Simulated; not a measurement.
Records of electronic-structure calculations.

## PI3 (P6_3) as a reference phase

It takes space group P6_3 (No. 173, hexagonal). The conventional cell has a = 6.969 Å, b = 6.969 Å, c = 7.098 Å, α = 90.00°, β = 90.00°, γ = 120.00°. Nearest to P lie 3 I at 2.49 Å. Nearest to I lie 1 P at 2.49 Å. Farther neighbours and most contacts between anions are not listed.

```xyz
8
Lattice="6.9688 0.0000 0.0000 -3.4844 6.0351 0.0000 0.0000 0.0000 7.0983" Properties=species:S:1:pos:R:3 pbc="T T T"
P     3.4844    2.0117    4.6112
P     0.0000    4.0234    1.0621
I     1.2426    1.9024    3.5406
I     2.2418    4.1327   -0.0086
I    -1.2155    5.9102   -0.0086
I     4.5106    4.0078    3.5406
I     4.6999    0.1249    3.5406
I    -1.0262    2.0274   -0.0086
```

```yaml
method: plane-wave PAW DFT, PBEsol; relaxation of a reference phase for chemical potentials; PAW set soft_1
program: unnamed code
settings: cutoff 420 eV, 4×4×4 k-mesh, smearing width 0.01 eV, PAW set soft 1
cost: 1 run, 55 s in all on 4 threads of AMD EPYC 7R43, shared host (the runs of this entry)
formation_energy_from_p_black_phosphorus_and_i_solid_i2_cmce: -0.024 eV/atom
volume_per_atom_start_and_end: 43.76 and 37.32 Å³
cell_vectors_at_the_end_lengths: 6.969, 6.969, 7.098 Å
```

The cell shrank by 14.7 % in volume. First to last step the energy falls by 0.124 eV, across changes of basis; the largest move, 0.11 Å, is that of I6 and 5 other atoms alike.

[Logs are printed without paths, hosts, clocks, repeated set-up lines and the standing remarks that a program may print on its own settings, such as how far it seeks lower states.]

[Hosts, paths, dates, database ids (printed as entryN), source tags and the programs' standing remarks are cut or masked in the printed files.]
